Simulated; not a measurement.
**ZrPbO3 (Pm-3m): a soft mode frozen in**

Aim: this structure of ZrPbO3 (Pm-3m) is to be tested for unstable modes, and one is followed downhill.

Program: an electronic-structure code. Level of theory: DFT PBEsol, scalar-relativistic, plane waves, PAW; PAW set soft_1. Results are calculated unless marked as measured.

## (1) The structure

It takes space group Pm-3m (No. 221, cubic). Conventional cell: a = 4.141 Å, b = 4.141 Å, c = 4.141 Å, α = 90.00°, β = 90.00°, γ = 90.00°. Nearest to Zr lie 6 O at 2.07 Å. Pb has 12 O at 2.93 Å nearest. Nearest to O lie 2 Zr at 2.07 Å. Farther neighbours and most contacts between anions are not listed.

## (2) Response at finite wavevector

The cell comes from relaxations at this level that are not shown. Stability and thermal properties need the whole zone. Linear response on a 2×2×2 q mesh gives force constants as far as a supercell of that size would, and the tensors from the zone-centre run are typed in so that the long-range dipole term is interpolated apart.

The input, input.yaml:

```yaml
crystal:
  lattice:
    - [4.1411716751, 0.0, 0.0]
    - [0.0, 4.1411716751, 0.0]
    - [0.0, 0.0, 4.1411716751]
  atoms:
    - { symbol: Zr, position: [0.0, 0.0, 0.0] }
    - { symbol: Pb, position: [0.5, 0.5, 0.5] }
    - { symbol: O, position: [0.5, 0.0, 0.0] }
    - { symbol: O, position: [0.0, 0.0, 0.5] }
    - { symbol: O, position: [0.0, 0.5, 0.0] }
kpoints:
  mp_grid: { grid: [12, 12, 12] }
hamiltonian:
  xc: pbesol
  pseudopotentials: { kind: paw, paw: { folder: soft_1 }, xc_functional: pbe }
scf:
  occupations: { method: fixed }
output:
  eigenvalues: true
phonons:
  method: dfpt
  qmesh: [2, 2, 2]
  temperatures: { t_max: 1000, t_step: 50 }
  qpath:
    path:
      - [[0.0, 0.0, 0.0], [0.0, 0.5, 0.0], [0.5, 0.5, 0.0], [0.0, 0.0, 0.0], [0.5, 0.5, 0.5], [0.0, 0.5, 0.0]]
      - [[0.5, 0.5, 0.5], [0.5, 0.5, 0.0]]
    npoints: 10
  non_analytic_term:
    high_frequency_dielectric_tensor: [[6.951, 0.0, 0.0], [0.0, 6.951, 0.0], [0.0, 0.0, 6.951]]
    born_effective_charges:
      - { species: Zr, tensor: [[5.9281, 0.0, 0.0], [0.0, 5.9281, 0.0], [0.0, 0.0, 5.9281]] }
      - { species: Pb, tensor: [[3.9135, 0.0, 0.0], [0.0, 3.9135, 0.0], [0.0, 0.0, 3.9135]] }
      - { species: O, tensor: [[-4.9007, 0.0, 0.0], [0.0, -2.4705, 0.0], [0.0, 0.0, -2.4705]] }
      - { species: O, tensor: [[-2.4705, 0.0, 0.0], [0.0, -2.4705, 0.0], [0.0, 0.0, -4.9007]] }
      - { species: O, tensor: [[-2.4705, 0.0, 0.0], [0.0, -4.9007, 0.0], [0.0, 0.0, -2.4705]] }
    source: "zone-centre run at this cell"
```

Command:

```console
$ dft run input.yaml --threads 4 --pin off --max-ram 10240MiB --backend cpu --events-out ev --progress --plain --runs-dir out
```

Numbers of over 12 decimals in the logs are rounded to 6 here.

The log of the run:

```text
Engine: dft, x86_64-unknown-linux-gnu
Pseudopotentials: kind: paw
Pseudopotential: Zr, paw, valence charge 12, recommended cutoff 420 eV (normal), soft_1/Zr.paw
Pseudopotential: Pb, paw, valence charge 14, recommended cutoff 420 eV (normal), soft_1/Pb.paw
Pseudopotential: O, paw, valence charge 6, recommended cutoff 420 eV (normal), soft_1/O.paw
Functional definition: PBEsol
  exchange = pbesol_x
  correlation = pbesol_c
Crystal: 5 atoms, lattice volume = 71.018 Å³
Basis set: ecut = 420 eV, 1357 PW (Γ), exchange–correlation on 60×60×60 points (8 copies of the dense FFT grid, shifted against one another)
Bands: 27, of which v1, the nominal top of the filled ones, is band 22 counted from 1 (21 counted from 0)
Symmetry: 48 space group operations
k-points: 84 of 1728
Non-local potential: Zr, projectors of the file, l = 0: 3, l = 1: 2, l = 2: 2, l = 3: 1
Non-local potential: Pb, projectors of the file, l = 0: 2, l = 1: 2, l = 2: 2, l = 3: 1
Non-local potential: O, projectors of the file, l = 0: 2, l = 1: 2, l = 2: 1
PAW form: soft (Blöchl's): semilocal exchange-correlation on the pseudo side does not see the compensation charge
PAW frozen core: Zr, regenerated for the run's functional, and the local potential with it (the file was generated under x = pbe(κ = 0.804, μ = 0.219515), c = pbe(β = 0.066725))
PAW frozen core: Pb, regenerated for the run's functional, and the local potential with it (the file was generated under x = pbe(κ = 0.804, μ = 0.219515), c = pbe(β = 0.066725))
PAW frozen core: O, regenerated for the run's functional, and the local potential with it (the file was generated under x = pbe(κ = 0.804, μ = 0.219515), c = pbe(β = 0.066725))
PAW one-centre angular grid: Zr, 590 points (default); XC on 64 Gauss nodes
PAW one-centre angular grid: Pb, 590 points (default); XC on 64 Gauss nodes
PAW one-centre angular grid: O, 110 points (default); XC on 64 Gauss nodes
Initial density: superposition of atomic densities (chi_scale 0.1, normalization cell, long waves kept (reshape's long-wave potential 0.00 eV rms))
Initial wavefunctions: pseudopotential atomic-orbital guess
Functional: x = pbesol(κ = 0.804, μ = 0.123457), c = pbesol(β = 0.046)
SCF iter   1: F=—  HF=-17574.414844 eV  |F-HF|=—  |Δ(HF+E_count)|=         —  Δρ=5.49e-2  dr2=3.89e0  ethr=3.10e-3  ⟨swp⟩=4.5  Hψ=8843  notcnv=0  defer=203
preconditioner: auto → Resta (q_TF=auto, 2.519 Å⁻¹)  ε∞=4.4  [insulator: Δε(μ)=2.444 eV  Ē_g=15.576 eV  n_scr=18 (ndim 8)  ℏωp=28.6 eV  f_vac=0.000  ε∞_Penn≈4.4]
SCF iter   2: F=—  HF=-17573.480644 eV  |F-HF|=—  |Δ(HF+E_count)|=   9.34e-1  Δρ=3.20e-2  dr2=1.16e0  ethr=3.10e-3  ⟨swp⟩=3.0  Hψ=4370  notcnv=0  defer=177
SCF iter   3: F=—  HF=-17573.110911 eV  |F-HF|=—  |Δ(HF+E_count)|=   3.70e-1  Δρ=1.49e-2  dr2=1.75e-1  ethr=2.64e-3  ⟨swp⟩=3.1  Hψ=4318  notcnv=0  defer=201
SCF iter   4: F=—  HF=-17573.072244 eV  |F-HF|=—  |Δ(HF+E_count)|=   3.87e-2  Δρ=4.63e-3  dr2=9.03e-3  ethr=3.98e-4  ⟨swp⟩=2.8  Hψ=3848  notcnv=0  defer=238
SCF iter   5: F=—  HF=-17573.071594 eV  |F-HF|=—  |Δ(HF+E_count)|=   6.50e-4  Δρ=7.38e-4  dr2=4.02e-4  ethr=2.05e-5  ⟨swp⟩=2.0  Hψ=3461  notcnv=0  defer=242
SCF iter   6: F=—  HF=-17573.071724 eV  |F-HF|=—  |Δ(HF+E_count)|=   1.30e-4  Δρ=1.70e-4  dr2=2.00e-5  ethr=9.13e-7  ⟨swp⟩=3.3  Hψ=4265  notcnv=0  defer=241
SCF iter   7: F=—  HF=-17573.071724 eV  |F-HF|=—  |Δ(HF+E_count)|=   5.31e-7  Δρ=4.23e-5  dr2=1.39e-6  ethr=4.55e-8  ⟨swp⟩=2.1  Hψ=3192  notcnv=0  defer=198
SCF iter   8: F=—  HF=-17573.071725 eV  |F-HF|=—  |Δ(HF+E_count)|=   5.58e-7  Δρ=5.54e-6  dr2=2.37e-8  ethr=3.16e-9  ⟨swp⟩=2.0  Hψ=2985  notcnv=0  defer=95
SCF iter   9: F=—  HF=-17573.071725 eV  |F-HF|=—  |Δ(HF+E_count)|=   1.40e-8  Δρ=1.33e-6  dr2=1.30e-9  ethr=5.40e-11  ⟨swp⟩=2.0  Hψ=3454  notcnv=0  defer=95
SCF iter  10: F=—  HF=-17573.071725 eV  |F-HF|=—  |Δ(HF+E_count)|=  4.62e-10  Δρ=1.49e-7  dr2=1.23e-11  ethr=2.95e-12  ⟨swp⟩=2.0  Hψ=3271  notcnv=0  defer=95
SCF iter  11: F=-17573.071725 eV  HF=-17573.071725 eV  |F-HF|=3.64e-12  |Δ(HF+E_count)|=  3.64e-12  Δρ=2.19e-8  dr2=2.04e-13  ethr=1.00e-12  ⟨swp⟩=11.3  Hψ=12683  notcnv=0
SCF 1 converged in 11 iterations: F = -17573.071725 eV  dr2 = 2.04e-13
  greatest PAW one-centre occupation: 0.997 electrons in one spin orbital (limit 2), on the Zr atom at site 0 (counted from 0), in its partial waves of l = 0
NSCF: frozen V_eff on 84 k-points
NSCF: frozen V_eff on 343 k-points
DFPT response loops at q = (0, 0, 0) (fractional): preconditioner auto → none (the input reference at scf.mixing.eps_inf says where Resta's filter doesn't serve); β = 0.50; Broyden in place of MSR1
NSCF: frozen V_eff on 686 k-points
DFPT response loops at q = (0, 0, -0.5) (fractional): preconditioner auto → Resta (q_TF=auto, 2.519 Å⁻¹)  ε∞=5.1 (no band partly filled); β = 1.00, the filter's whole step (`scf.mixing.beta` (0.50) is not read by the response loops at its default; to damp them type it under 1.00, their step now; it binds the ground state too); Broyden in place of MSR1
NSCF: frozen V_eff on 686 k-points
DFPT response loops at q = (0, -0.5, -0.5) (fractional): mixed as the last ones told, above
NSCF: frozen V_eff on 686 k-points
DFPT response loops at q = (-0.5, -0.5, -0.5) (fractional): mixed as the last ones told, above
SCF converged after 11 iterations
Free energy (F): -17573.071725 eV
Harris-Foulkes:  -17573.071725 eV  (|F-HF|=3.64e-12)
Internal energy: -17573.071725 eV  (E = F + TS)
E sigma→0 (E₀):  -17573.071725 eV
Fermi energy:    9.664449 eV
--- Per-component energies (eV) ---
  E_band       = -118.135899
  E_kinetic    = 1111.892363
  E_local      = -2420.942356  (includes V_loc(G=0)·N_el)
  E_nonlocal   = 538.296084
  E_hartree    = 867.577636
  E_xc         = -572.603390
  E_vxc        = -595.719683  (∫ρ·V_xc dr)
  E_paw        = -13617.971639  (= ΣΔE_a)
  E_vpaw       = -486.819897  (= ΣTr[D̂ρ^β])
  E_aug_tail   = 0.002322  (compensation charges beyond the density's cutoff)
  E_ewald      = -3479.656500
  E_core_change = 0.333755  (= ΣΔE_core)
  E_smearing   = -0.000000  (= −TS)
  E_closure    = 0.000000  (closes the sum)
  Σ components = -17573.071725   (vs F -17573.071725, Δ=0.00e0)
--- Band table (eV; the first three rows and the last of 84) ---
  k-point 0: bands = [... 18 lower, 8.6310, 9.2824, 9.2824, 9.2824, 13.3653, 13.3653, 13.3653, 16.1530, ... 1 higher]
  k-point 1: bands = [... 18 lower, 8.6135, 9.0758, 9.2666, 9.2666, 13.3683, 13.5108, 13.5108, 15.7170, ... 1 higher]
  k-point 2: bands = [... 18 lower, 8.5662, 8.6737, 9.2409, 9.2409, 13.3765, 13.8863, 13.8863, 14.8371, ... 1 higher]
  k-point 83: bands = [... 18 lower, 6.1206, 9.6389, 9.6389, 9.6389, 15.3543, 15.3543, 15.3543, 16.9514, ... 1 higher]
--- Phonons (Γ-DFPT): 4 representative perturbations + reference (Σ response iterations 13) ---
  ASR residual: 6.259e-5 → 0.000e0 eV/Å²; symmetrization residual: 2.678e-6 eV/Å²
  ASR residual per site (eV/Å²): 6.26e-5 3.39e-6 1.73e-5 1.73e-5 1.73e-5
  Γ frequencies (cm⁻¹): -134.27 -134.27 -134.27 0.00 0.00 0.00 70.44 70.44 70.44 153.95 153.95 153.95 548.86 548.86 548.86
--- Phonons (arbitrary-q DFPT): 4 irreducible q on the 2×2×2 mesh ---
  q = [0.0000, 0.0000, 0.0000] (star 1, of the zone-centre solve; hermiticity 3.43e-7, symmetrization 6.55e-13): -134.27 -134.27 -134.27 -0.00 0.00 0.00 70.44 70.44 70.44 153.95 153.95 153.95 548.86 548.86 548.86
  q = [0.0000, 0.0000, -0.5000] (star 3, 9 solved perturbations in 2646 linear systems a pass and spin channel, the states on 343 of 1728 k-point pairs; hermiticity 1.20e-7, symmetrization 1.00e-13): -54.79 -54.79 53.57 53.57 90.46 129.57 139.43 139.43 194.84 194.84 206.16 379.12 543.62 543.62 748.29
  q = [0.0000, -0.5000, -0.5000] (star 3, 9 solved perturbations in 2646 linear systems a pass and spin channel, the states on 343 of 1728 k-point pairs; hermiticity 1.57e-7, symmetrization 1.38e-13): -176.79 -89.61 -89.61 -15.84 117.08 142.43 142.43 212.01 212.01 308.38 308.38 352.23 537.11 601.76 803.51
  q = [-0.5000, -0.5000, -0.5000] (star 1, 4 solved perturbations in 931 linear systems a pass and spin channel, the states on 343 of 1728 k-point pairs; hermiticity 1.86e-7, symmetrization 3.16e-13): -182.41 -182.41 -182.41 -52.06 -52.06 -52.06 294.96 294.96 294.96 297.36 297.36 297.36 591.63 591.63 833.95
  sum rule: each row above includes the acoustic sum rule's correction from the zone centre's row sums; it moved no ω² by more than (0.54 cm⁻¹)²
  mesh force constants: q→R imaginary residual 1.23e-17; ASR residual 6.259e-5 → 0.000e0 eV/Å²; symmetrization residual 1.243e-14 eV/Å²
  interpolated dispersion: 63 rows × 15 modes
  density of states and harmonic sums: on the 16×16×16 q-mesh, interpolated from the force constants of a 2×2×2 supercell (with the dipole–dipole term of supplied tensors)
  largest difference from the sums on the solved wave vectors: F 1.68e-2 eV, S 2.55e-5 and C_V 6.26e-6 eV/K
  zero-point energy: 0.215758 eV/cell   skipped modes (ω ≤ 0): 616, of them read as no rigid motion or as one in doubt: 613 (3.728e0 modes/cell left out, lowest -182.41 cm⁻¹)   left out of the sums: 2.49e-1 of the cell's modes: C_V's classical limit lies that fraction below 3 k_B per atom; for a crystal, a wire or a layer, F and S can be off by more, and a phonons.interpolated_qmesh denser along its periods is the remedy for the sampling
```

It took 5.5 min on 4 threads of Intel Xeon Platinum 8259CL at 2.50GHz (Skylake/Cascade Lake), shared host; peak memory 1.8 GiB; 21 min of CPU time.

Reading the cycles: dr2 is the Hartree energy of the density residual (eV), the measure of convergence; HF is the Harris–Foulkes estimate of the energy, which meets the free energy F at convergence.

Numbers from this step:

```yaml
gap_on_the_k_mesh: 2.340 eV
volume_per_atom: 14.20 Å³
sum_rule_residual_before_enforcement: 6.26e-5 eV/Å²
lowest_frequency_on_the_path: -182.4 cm⁻¹
point_group: m-3m
highest_frequency_on_the_path_or_at_a_solved_wavevector: 834 cm⁻¹
highest_optical_mode_at_the_zone_centre_no_lo_to_term: 548.9 cm⁻¹
lowest_optical_zone_centre_mode: -134.3 cm⁻¹
lowest_mode_on_the_q_mesh_acoustic_modes_at_gamma_apart: -182.4 cm⁻¹
```

Frequencies (cm⁻¹) solved at each irreducible wavevector; negative means imaginary. Frequencies by wavevector, by row:

```csv
q in reciprocal lattice units,star,mode 1,mode 2,mode 3,mode 4,mode 13,mode 14,mode 15
0 0 0,1,-134.3,-134.3,-134.3,0,548.9,548.9,548.9
0 0 -0.5,3,-54.8,-54.8,53.6,53.6,543.6,543.6,748.3
0 -0.5 -0.5,3,-176.8,-89.6,-89.6,-15.8,537.1,601.8,803.5
-0.5 -0.5 -0.5,1,-182.4,-182.4,-182.4,-52.1,591.6,591.6,834
```

Interpolated from a 2×2×2 q mesh, rough between the solved points, with the LO-TO term (at Γ the limit along the path; where Γ stands inside the path, tables give the limit on arrival). The phonon branches at the labelled points (cm⁻¹):

```csv
point,branch 1,branch 2,branch 3,branch 4,branch 12,branch 13,branch 14,branch 15
Γ,-134,-134,0,0,323,549,549,684
halfway,-97,-97,39,39,349,546,546,715
X,-55,-55,54,54,379,544,544,748
halfway,-124,-63,-59,-39,368,541,580,771
M,-177,-90,-90,-16,352,537,602,804
halfway,-118,-65,-48,10,352,544,572,736
Γ,-134,-134,0,0,323,549,549,684
halfway,-107,-107,-84,-5,346,571,571,756
R,-182,-182,-182,-52,297,592,592,834
halfway,-127,-119,-77,-45,353,570,582,788
X,-55,-55,54,54,379,544,544,748
jump to R,-182,-182,-182,-52,297,592,592,834
halfway,-180,-126,-126,-36,325,571,597,814
M,-177,-90,-90,-16,352,537,602,804
```

Symmetry leaves 4 wavevectors to solve. The lowest mode among them, the acoustic zeros apart, lies at q = (-0.5, -0.5, -0.5) and is imaginary, 182.4i cm⁻¹, so the energy falls along it.

## (3) The mode frozen in, largest atomic shift 0 Å

The mode followed lies at q = (-0.5, -0.5, -0.5) with frequency 182.4i cm⁻¹ and is 3-fold degenerate, the softest among the wavevectors solved. At small amplitude the distorted cell has space group no. 74 by a symmetry search on the positions. The undistorted cell that holds it gives the zero of energy on the same k mesh.

System of this step: ZrPbO3. The structure is cubic, space group Pm-3m (No. 221). The conventional cell has a = 4.141 Å, b = 4.141 Å, c = 4.141 Å, α = 90.00°, β = 90.00°, γ = 90.00°. Nearest to Zr lie 6 O at 2.07 Å. Nearest to Pb lie 12 O at 2.93 Å. O has 2 Zr at 2.07 Å nearest. Farther neighbours and most contacts between anions are not listed.

The input, input.yaml:

```yaml
crystal:
  lattice:
    - [4.1411716751, 4.1411716751, 0.0]
    - [4.1411716751, 0.0, 4.1411716751]
    - [4.1411716751, 0.0, -4.1411716751]
  atoms:
    - { symbol: Zr, position: [0.0, 0.0, 0.0] }
    - { symbol: Zr, position: [0.0, 0.5, 0.5] }
    - { symbol: Pb, position: [0.5, 0.25, 0.75] }
    - { symbol: Pb, position: [0.5, 0.75, 0.25] }
    - { symbol: O, position: [0.0, 0.25, 0.25] }
    - { symbol: O, position: [0.0, 0.75, 0.75] }
    - { symbol: O, position: [0.0, 0.25, 0.75] }
    - { symbol: O, position: [0.0, 0.75, 0.25] }
    - { symbol: O, position: [0.5, 0.75, 0.75] }
    - { symbol: O, position: [0.5, 0.25, 0.25] }
kpoints:
  mp_grid: { grid: [8, 8, 8] }
hamiltonian:
  xc: pbesol
  pseudopotentials: { kind: paw, paw: { folder: soft_1 }, xc_functional: pbe }
scf:
  occupations: { method: gaussian, width: 0.02 }
output:
  forces: true
  stress: true
  eigenvalues: true
```

The log of the run:

```text
[...]
Crystal: 10 atoms, lattice volume = 142.036 Å³
Basis set: ecut = 420 eV, 2733 PW (Γ), exchange–correlation on 80×80×80 points (8 copies of the dense FFT grid, shifted against one another)
Bands: 54, of which v1, the nominal top of the filled ones, is band 44 counted from 1 (43 counted from 0)
Symmetry: 96 space group operations
[...]
k-points: 29 of 512
[...]
k-point 0: bands = [... 40 lower, 9.2824, 9.6390, 9.6390, 9.6390, 13.3653, 13.3653, 13.3653, 15.3542, ... 4 higher]
  k-point 1: bands = [... 40 lower, 9.1807, 9.5778, 9.5778, 9.5961, 13.5031, 13.5414, 13.5414, 14.8985, ... 4 higher]
  k-point 2: bands = [... 40 lower, 8.9314, 9.4025, 9.4025, 9.4762, 13.7335, 13.9397, 13.9982, 13.9982, ... 4 higher]
  k-point 28: bands = [... 40 lower, 9.0142, 9.0142, 9.2537, 9.2537, 13.1173, 13.1173, 14.4403, 14.4403, ... 4 higher]
[key lines of the parts left out:]
SCF converged after 7 iterations
Free energy (F): -35146.143300 eV
Fermi energy:    10.834215 eV
P = ⅓ Tr σ = -0.0046 GPa (-0.046 kbar)
```

Run time: 3.7 s. Hardware: 4 threads; peak memory 0.64 GiB.

This step gave:

| Property | Result |
| --- | --- |
| pressure | -0.004601 GPa |
| gap on the k-mesh | 2.339 eV |
| energy from the undistorted cell | 0 meV/atom |

At this level the gap is 2.34 eV on the k-mesh of the self-consistent run, which can miss the band edges.

## (4) The mode frozen in, largest atomic shift 0.45 Å

The atoms are moved along the unstable eigenvector, the largest shift by 0.45 Å, with the cell fixed.

input.yaml, the sections that differ from step 3:

```yaml
crystal:
  lattice:
    - [4.1411716751, 4.1411716751, 0.0]
    - [4.1411716751, 0.0, 4.1411716751]
    - [4.1411716751, 0.0, -4.1411716751]
  atoms:
    - { symbol: Zr, position: [0.0, 0.0, 0.0] }
    - { symbol: Zr, position: [0.0, 0.5, 0.5] }
    - { symbol: Pb, position: [0.5, 0.25, 0.75] }
    - { symbol: Pb, position: [0.5, 0.75, 0.25] }
    - { symbol: O, position: [0.0, 0.2115811567, 0.2884188433] }
    - { symbol: O, position: [0.0, 0.7884188433, 0.7115811567] }
    - { symbol: O, position: [-0.0768376866, 0.3268376866, 0.8268376866] }
    - { symbol: O, position: [0.0768376866, 0.6731623134, 0.1731623134] }
    - { symbol: O, position: [0.5, 0.7884188433, 0.7115811567] }
    - { symbol: O, position: [0.5, 0.2115811567, 0.2884188433] }
# kpoints, hamiltonian, scf, output: as in step 3
```

The log of the run:

```text
[...]
Crystal: 10 atoms, lattice volume = 142.036 Å³
Basis set: ecut = 420 eV, 2733 PW (Γ), exchange–correlation on 80×80×80 points (8 copies of the dense FFT grid, shifted against one another)
Bands: 54, of which v1, the nominal top of the filled ones, is band 44 counted from 1 (43 counted from 0)
Symmetry: 8 space group operations
[...]
k-points: 95 of 512
[...]
k-point 0: bands = [... 40 lower, 9.1707, 9.2934, 9.4007, 9.4051, 13.1832, 13.2975, 13.3277, 15.5491, ... 4 higher]
  k-point 1: bands = [... 40 lower, 9.0754, 9.2853, 9.3757, 9.5366, 13.3164, 13.4339, 13.4619, 15.2777, ... 4 higher]
  k-point 2: bands = [... 40 lower, 8.9013, 9.2205, 9.2747, 9.5935, 13.5998, 13.7169, 13.8167, 14.5833, ... 4 higher]
  k-point 94: bands = [... 40 lower, 8.8189, 8.8189, 9.4471, 9.4471, 13.6772, 13.6772, 13.9497, 13.9497, ... 4 higher]
[key lines of the parts left out:]
SCF converged after 8 iterations
Free energy (F): -35146.528619 eV
Fermi energy:    11.041701 eV
P = ⅓ Tr σ = -2.6141 GPa (-26.141 kbar)
```

Elapsed: 11 s, on 4 threads; peak memory 0.89 GiB.

This step gave:

| Property | Result |
| --- | --- |
| pressure | -2.614 GPa |
| gap on the k-mesh | 2.139 eV |
| energy from the undistorted cell | -38.53 meV/atom |

The energy, extrapolated to zero smearing, is -38.53 meV/atom against the undistorted cell.

The run ends at a pressure of -2.61 GPa, with forces up to 0.29 eV/Å.

## (5) Energy along the mode, all amplitudes (two of the runs are shown above)

An imaginary frequency means negative curvature, so the energy should fall and then rise again as anharmonic terms take over.

This step gave:

```
depth at the lowest point sampled  : 38.53 meV/atom
largest atomic shift at that point : 0.45 Å
```

Table of energy from the parent by largest atomic shift:

```csv
largest atomic shift (Å),energy from the parent (meV/atom)
0.000,0
0.040,-0.623
0.080,-2.46
0.140,-7.24
0.220,-16.4
0.320,-29.0
0.450,-38.5
0.600,-20.7
```

Displacement at unit largest shift by atom:

```csv
atom,x (Å),y (Å),z (Å),size
Zr1,0.000,0.000,0.000,0.000
Zr2,0.000,0.000,0.000,0.000
Pb3,0.000,0.000,0.000,0.000
Pb4,0.000,0.000,0.000,0.000
O5,0.000,0.000,-0.707,0.707
O6,0.000,0.000,0.707,0.707
O7,0.707,-0.707,0.000,1.000
O8,-0.707,0.707,0.000,1.000
O9,0.000,0.000,0.707,0.707
O10,0.000,0.000,-0.707,0.707
```

The lowest of the steps tried is at 0.45 Å, 38.5 meV/atom below the parent; the bottom of the well need not coincide with a step.

(Part 1 of 2 ends here.)

[Logs are printed without paths, hosts, clocks, repeated set-up lines and the standing remarks that a program may print on its own settings, such as how far it seeks lower states.]

[Hosts, paths, dates, database ids (printed as entryN), source tags and the programs' standing remarks are cut or masked in the printed files.]
